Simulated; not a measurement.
# How Ge (Germanium, Fd-3m) expands on warming, part 2 of 4

Wanted: α(T), C_P(T) and B(T) of Germanium in the quasi-harmonic approximation.

Experimental results on record:
- volume expansion coefficient 16.2 1e-6/K, heat capacity C_P per formula unit 23.3 J/mol/K and bulk modulus 78 GPa near room temperature (given in “High-Throughput Prediction of Finite-Temperature Properties using the Quasi-Harmonic Approximation”, 2016, arXiv:1603.06924)

DFT LDA, scalar-relativistic, plane waves, PAW (the session's first sound run).

So far. Step 2 (Probe on a coarse mesh): The start is under -1.2 GPa at this level and looks like a metal on this mesh. Step 4 (Tight relaxation): The residual pressure is 0.0024 GPa, small enough for phonons.

### 5. Phonons on strained cells, functional LDA, q-mesh 2×2×2

The study relaxes the crystal at several strains, solves the phonons on some of them and minimises the free energy at each temperature (static energy, vibrations, the electrons in a metal, and PV under a set pressure); the q-mesh sets how far the force constants reach.

The input, input.yaml:

```yaml
crystal:
  lattice:
    - [0.0, 2.8110240943, 2.8110240943]
    - [2.8110240943, 0.0, 2.8110240943]
    - [2.8110240943, 2.8110240943, 0.0]
  atoms:
    - { symbol: Ge, position: [0.0, 0.0, 0.0] }
    - { symbol: Ge, position: [0.25, 0.25, 0.25] }
kpoints:
  mp_grid: { grid: [16, 16, 16] }
hamiltonian:
  xc: lda
scf:
  occupations: { method: methfessel_paxton, width: 0.2 }
  lower_state_search: "off"
output:
  eigenvalues: true
phonons:
  method: dfpt
  qmesh: [2, 2, 2]
  temperatures: { t_max: 1200.0, t_step: 50 }
  thermal_expansion: {}
```

Started as:

```bash
dft run input.yaml --threads 8 --pin off --max-ram 16384MiB --backend cpu --events-out ev --progress --plain --runs-dir out
```

Numbers of over 12 decimals in the logs are rounded to 6 here.

What it wrote:

```text
[...]
Crystal: 2 atoms, lattice volume = 44.425 Å³
Basis set: ecut = 487.2 eV, 1067 PW (Γ), exchange–correlation on 60×60×60 points (8 copies of the dense FFT grid, shifted against one another)
Bands: 18, of which v1, the nominal top of the filled ones, is band 14 counted from 1 (13 counted from 0)
Symmetry: 48 space group operations
[...]
k-points: 145 of 4096
[...]
SCF iter   1: F=—  HF=-8431.444456 eV  |F-HF|=—  |Δ(HF+E_count)|=         —  Δρ=4.99e-3  dr2=4.39e-3  ethr=1.77e-3  ⟨swp⟩=5.0  Hψ=11334  notcnv=0
[...]
SCF iter  10: F=-8431.442258 eV  HF=-8431.442258 eV  |F-HF|=5.46e-12  |Δ(HF+E_count)|=  5.09e-11  S|Δr|=    0.00e0  Δρ=2.26e-8  dr2=1.03e-13  ethr=1.00e-12  ⟨swp⟩=5.0  Hψ=11287  notcnv=0
SCF 1 converged in 10 iterations: F = -8431.442258 eV  dr2 = 1.03e-13
[...]
relax step   1: F+E_penalty+E_count = -8431.44225830 eV  Δ(F+E_penalty+E_count) = +0.000e0 eV  max|allowed force component| = 9.252e-18 eV/Å  Δτ_max = 0.0000 Å  (10 SCF iters, accepted)
SCF converged after 10 iterations
[...]
Free energy (F): -8431.442258 eV
[...]
Internal energy: -8431.442404 eV  (E = F + TS)
E sigma→0 (E₀):  -8431.442295 eV
Entropy (-TS):   0.000146 eV (0.073 meV/atom)
Fermi energy:    8.539654 eV
[...]
--- Stress (GPa, compression-positive) ---
        0.002528       0.000000      -0.000000
        0.000000       0.002528       0.000000
       -0.000000       0.000000       0.002528
  P = ⅓ Tr σ = 0.0025 GPa (0.025 kbar)
--- Band table (eV; the first three rows and the last of 145) ---
  k-point 0: bands = [... 10 lower, -4.4502, 8.4968, 8.5130, 8.5130, 8.5130, 11.0492, 11.0492, 11.0492]
  k-point 1: bands = [... 10 lower, -4.4016, 7.3502, 8.4119, 8.4119, 9.3203, 11.1830, 11.1830, 11.2546]
  k-point 2: bands = [... 10 lower, -4.2567, 6.1094, 8.1692, 8.1692, 9.5104, 11.5062, 11.5062, 11.9836]
  k-point 144: bands = [... 10 lower, -0.3971, -0.3971, 4.5066, 4.5066, 12.8288, 12.8288, 13.1751, 13.1751]
── thermal expansion: 3 new cells, 3 in all ──
thermal expansion: relaxation of cell 2
thermal expansion: relaxation of cell 3
── thermal expansion: 2 new cells, 5 in all ──
thermal expansion: relaxation of cell 4
thermal expansion: electrons of cell 4
thermal expansion: phonons of cell 4
thermal expansion: relaxation of cell 5
thermal expansion: electrons of cell 1
thermal expansion: electrons of cell 2
thermal expansion: electrons of cell 3
thermal expansion: electrons of cell 5
thermal expansion: phonons of cell 5
── thermal expansion: 5 new cells, 10 in all ──
thermal expansion: relaxation of cell 6
thermal expansion: relaxation of cell 7
thermal expansion: relaxation of cell 8
thermal expansion: relaxation of cell 9
thermal expansion: relaxation of cell 10
thermal expansion: electrons of cell 6
thermal expansion: electrons of cell 7
thermal expansion: electrons of cell 8
thermal expansion: electrons of cell 9
thermal expansion: electrons of cell 10
thermal expansion: phonons of cell 6
thermal expansion: phonons of cell 7
--- Relaxed structure (1 steps of the walk, 1 accepted, 0 SCFs on fresh bases) ---
  F+E_penalty+E_count = -8431.44225830 eV   max|allowed force component| = 9.252e-18 eV/Å
  atoms:
    - { symbol: Ge, position: [0.0, 0.0, 0.0] }
    - { symbol: Ge, position: [0.25, 0.25, 0.25] }
--- Thermal expansion: 10 cells in 3 rounds, 0 GPa ---
  no lower state was looked for at cell 4: scf.lower_state_search: off
  without vibrations: a 3.97551, b 3.97551, c 3.97551 Å, V 44.4286 Å³, B 71.65 GPa
  at 0 K: a 3.98048, b 3.98048, c 3.98048 Å, V 44.5954 Å³, B 70.68 GPa
  zero-point expansion: a +0.125, b +0.125, c +0.125, V +0.375 %
      T/K        a/Å        b/Å        c/Å       V/Å³ | expansion of a, b, c, V (1e-6/K)   | that of V in the mean from 25 °C | C_P, C_V (J/mol K of the cell) | B_T, B_S (GPa)
     0.00    3.98048    3.98048    3.98048    44.5954 |    0.00    0.00    0.00    0.00 |    6.02 |     0.000     0.000 |    70.68    70.68
   150.00    3.98060    3.98060    3.98060    44.5995 |    2.57    2.57    2.57    7.71 |   11.50 |    37.203    37.187 |    69.86    69.89
   298.15    3.98286    3.98286    3.98286    44.6756 |    4.63    4.63    4.63   13.89 |       - |    46.100    45.994 |    68.33    68.49
   400.00    3.98486    3.98486    3.98486    44.7428 |    5.16    5.16    5.16   15.47 |   14.76 |    47.856    47.682 |    67.22    67.47
   550.00    3.98810    3.98810    3.98810    44.8520 |    5.64    5.64    5.64   16.93 |   15.67 |    49.032    48.753 |    65.56    65.93
   700.00    3.99159    3.99159    3.99159    44.9699 |    6.02    6.02    6.02   18.05 |   16.39 |    49.650    49.256 |    63.86    64.37
   850.00    3.99530    3.99530    3.99530    45.0953 |    6.36    6.36    6.36   19.08 |   17.02 |    50.079    49.557 |    62.13    62.79
  1000.00    3.99921    3.99921    3.99921    45.2280 |    6.70    6.70    6.70   20.09 |   17.62 |    50.442    49.778 |    60.38    61.18
  1150.00    4.00333    4.00333    4.00333    45.3681 |    7.05    7.05    7.05   21.14 |   18.20 |    50.794    49.971 |    58.59    59.56
  1200.00    4.00476    4.00476    4.00476    45.4165 |    7.17    7.17    7.17   21.51 |   18.39 |    50.913    50.033 |    57.99    59.01
  the static fit leaves 0.001 meV an atom of the energies and, of the stresses, 0.001 GPa of each cell's largest along a strain (root mean squares over the cells), whose Pulay part it has at -0.028 GPa
  vibrations' free energy: its fit passes through its cells
  the electrons' free energy at temperature is in it; its fit leaves 0.0010 meV an atom at the most
  free energies summed between the sampled wave vectors
  estimated error of the fitted expansion in any direction: up to 0.086e-6/K, at 1200 K, with few degrees of freedom (an estimate, not a bound: it was exceeded on models of known expansion)
  by sums over the sampled wave vectors an expansion of the volume parts by up to 5.57e-6/K
  by a static energy of one degree less an expansion of the volume parts by up to 0.04e-6/K
  no band gap in 3 cells: 2, 5, 10, and one in the others
```

Run time: 4.5 min. Hardware: 8 threads of Arm Neoverse V1, shared host; peak memory 2.6 GiB.

This step gave:

```
pressure                                         : 0.002528 GPa
volume expansion coefficient at 298 K            : 13.89 1e-6/K
C_P at 298 K                                     : 23.05 J/mol-atom/K
entropy at 298 K                                 : 32.54 J/mol-atom/K
isothermal bulk modulus at 298 K                 : 68.33 GPa
Grüneisen parameter at 298 K                     : 0.5552
volume at 298 K                                  : 22.34 Å³/atom
principal linear expansion coefficients at 298 K : 4.63, 4.63, 4.63 1e-6/K
```

Strained cells of the study; zero-point energy where phonons were solved; the pressures are stresses at a fixed cutoff and can carry an offset from the finite basis. Expansion cells, by row:

```csv
cell,|a| (Å),|b| (Å),|c| (Å),V (Å³/atom),E - E_lowest (meV/atom),"pressure, compression positive (GPa)",gap (eV),zero-point energy (meV/atom)
1,3.975,3.975,3.975,22.21,0,-0.025,1.24e-14,-
2,4.007,4.007,4.007,22.75,2.762,-1.641,-,-
3,3.944,3.944,3.944,21.69,2.905,1.787,0.1793,-
4,3.976,3.976,3.976,22.22,0,-0.046,3.55e-15,35.19
5,3.996,3.996,3.996,22.55,1.132,-1.077,-,34.63
6,3.988,3.988,3.988,22.43,0.458,-0.703,1.07e-14,34.84
7,4.013,4.013,4.013,22.85,3.914,-1.931,1.07e-14,34.14
8,3.936,3.936,3.936,21.56,4.485,2.253,0.1977,-
9,3.956,3.956,3.956,21.89,1.085,1.06,0.1191,-
10,4.032,4.032,4.032,23.18,8.645,-2.781,-,-
```

Quasi-harmonic; a, b, c are the run's own cell vectors. Expansion, by row:

```csv
T (K),a (Å),b (Å),c (Å),alpha (deg),beta (deg),gamma (deg),cell volume (Å³/cell),alpha_a (1e-6/K),alpha_b (1e-6/K),alpha_c (1e-6/K),alpha_V (1e-6/K),C_P (J/mol-atom/K),C_V (J/mol-atom/K),S (J/mol-atom/K),B_T (GPa),B_S (GPa),Grueneisen,extrapolation,fit error (1e-6/K)
0,3.98,3.98,3.98,60,60,60,44.6,0,0,0,0,0,0,0,70.68,70.68,-,0,0
50,3.98,3.98,3.98,60,60,60,44.59,-1.29,-1.29,-1.29,-3.87,6.847,6.847,4.267,70.59,70.6,-0.536,0,0
100,3.98,3.98,3.98,60,60,60,44.59,0.74,0.74,0.74,2.23,14.09,14.09,11.33,70.29,70.29,0.15,0,0
150,3.981,3.981,3.981,60,60,60,44.6,2.57,2.57,2.57,7.71,18.6,18.59,18,69.86,69.89,0.389,0,0
200,3.981,3.981,3.981,60,60,60,44.62,3.61,3.61,3.61,10.84,20.97,20.95,23.71,69.36,69.44,0.482,0,0.01
250,3.982,3.982,3.982,60,60,60,44.65,4.24,4.24,4.24,12.71,22.29,22.25,28.54,68.85,68.96,0.529,0,0.01
298.1,3.983,3.983,3.983,60,60,60,44.68,4.63,4.63,4.63,13.89,23.05,23,32.54,68.33,68.49,0.555,0,0.01
300,3.983,3.983,3.983,60,60,60,44.68,4.64,4.64,4.64,13.93,23.07,23.02,32.68,68.31,68.47,0.556,0,0.01
350,3.984,3.984,3.984,60,60,60,44.71,4.93,4.93,4.93,14.8,23.58,23.51,36.28,67.77,67.97,0.574,0,0.02
400,3.985,3.985,3.985,60,60,60,44.74,5.16,5.16,5.16,15.47,23.93,23.84,39.45,67.22,67.47,0.588,0,0.02
450,3.986,3.986,3.986,60,60,60,44.78,5.34,5.34,5.34,16.03,24.18,24.07,42.28,66.67,66.96,0.598,0,0.02
500,3.987,3.987,3.987,60,60,60,44.81,5.5,5.5,5.5,16.5,24.37,24.25,44.84,66.12,66.45,0.607,0,0.02
550,3.988,3.988,3.988,60,60,60,44.85,5.64,5.64,5.64,16.93,24.52,24.38,47.17,65.56,65.93,0.615,0,0.02
600,3.989,3.989,3.989,60,60,60,44.89,5.78,5.78,5.78,17.33,24.64,24.48,49.31,64.99,65.41,0.622,0,0.02
650,3.99,3.99,3.99,60,60,60,44.93,5.9,5.9,5.9,17.7,24.74,24.56,51.29,64.43,64.89,0.628,0,0.02
700,3.992,3.992,3.992,60,60,60,44.97,6.02,6.02,6.02,18.05,24.82,24.63,53.12,63.86,64.37,0.634,0,0.02
750,3.993,3.993,3.993,60,60,60,45.01,6.13,6.13,6.13,18.4,24.9,24.68,54.84,63.29,63.85,0.639,0,0.02
800,3.994,3.994,3.994,60,60,60,45.05,6.25,6.25,6.25,18.74,24.97,24.73,56.45,62.71,63.32,0.645,0,0.02
850,3.995,3.995,3.995,60,60,60,45.1,6.36,6.36,6.36,19.08,25.04,24.78,57.96,62.13,62.79,0.65,0,0.01
900,3.997,3.997,3.997,60,60,60,45.14,6.47,6.47,6.47,19.42,25.1,24.82,59.4,61.55,62.26,0.654,0,0.01
950,3.998,3.998,3.998,60,60,60,45.18,6.58,6.58,6.58,19.75,25.16,24.86,60.76,60.97,61.72,0.659,0,0.02
1000,3.999,3.999,3.999,60,60,60,45.23,6.7,6.7,6.7,20.09,25.22,24.89,62.05,60.38,61.18,0.664,0,0.02
1050,4.001,4.001,4.001,60,60,60,45.27,6.81,6.81,6.81,20.44,25.28,24.92,63.28,59.79,60.64,0.668,0,0.04
1100,4.002,4.002,4.002,60,60,60,45.32,6.93,6.93,6.93,20.79,25.34,24.95,64.46,59.19,60.1,0.673,0,0.05
1150,4.003,4.003,4.003,60,60,60,45.37,7.05,7.05,7.05,21.14,25.4,24.98,65.58,58.59,59.56,0.677,0,0.07
1200,4.005,4.005,4.005,60,60,60,45.42,7.17,7.17,7.17,21.51,25.46,25.02,66.67,57.99,59.01,0.682,0,0.09
```

Expansion coefficient against temperature; values in 1e-6/K:

```csv
temperature (K),volume,principal 1
0,0,0
50,-3.87,-1.29
100,2.23,0.74
150,7.71,2.57
200,10.8,3.61
250,12.7,4.24
298,13.9,4.63
300,13.9,4.64
350,14.8,4.93
400,15.5,5.16
450,16.0,5.34
500,16.5,5.5
550,16.9,5.64
600,17.3,5.78
650,17.7,5.9
700,18.1,6.02
750,18.4,6.13
800,18.7,6.25
850,19.1,6.36
900,19.4,6.47
950,19.8,6.58
1000,20.1,6.7
1050,20.4,6.81
1100,20.8,6.93
1150,21.1,7.05
1200,21.5,7.17
```

At 298 K the volume expansion is 13.9 × 10⁻⁶/K and B_T is 68.3 GPa. The q-mesh is coarse, so this is a first estimate. The program raised the cutoff to 487.2 eV by itself: with no cutoff typed, the study takes about 1.16 times the default for its relaxations and scales it with the volume for the phonons.

[end of part 2 of 4]

[Logs are printed without paths, hosts, clocks, repeated set-up lines and the standing remarks that a program may print on its own settings, such as how far it seeks lower states.]

[Hosts, paths, dates, database ids (printed as entryN), source tags and the programs' standing remarks are cut or masked in the printed files.]

[A step with changed settings may run another functional than the one named; its input shows which.]

[Pressures of single members of a volume series are the stress at the run's cutoff; with an incomplete basis they can lie off −dE/dV of the same runs, and they are not shown converged.]
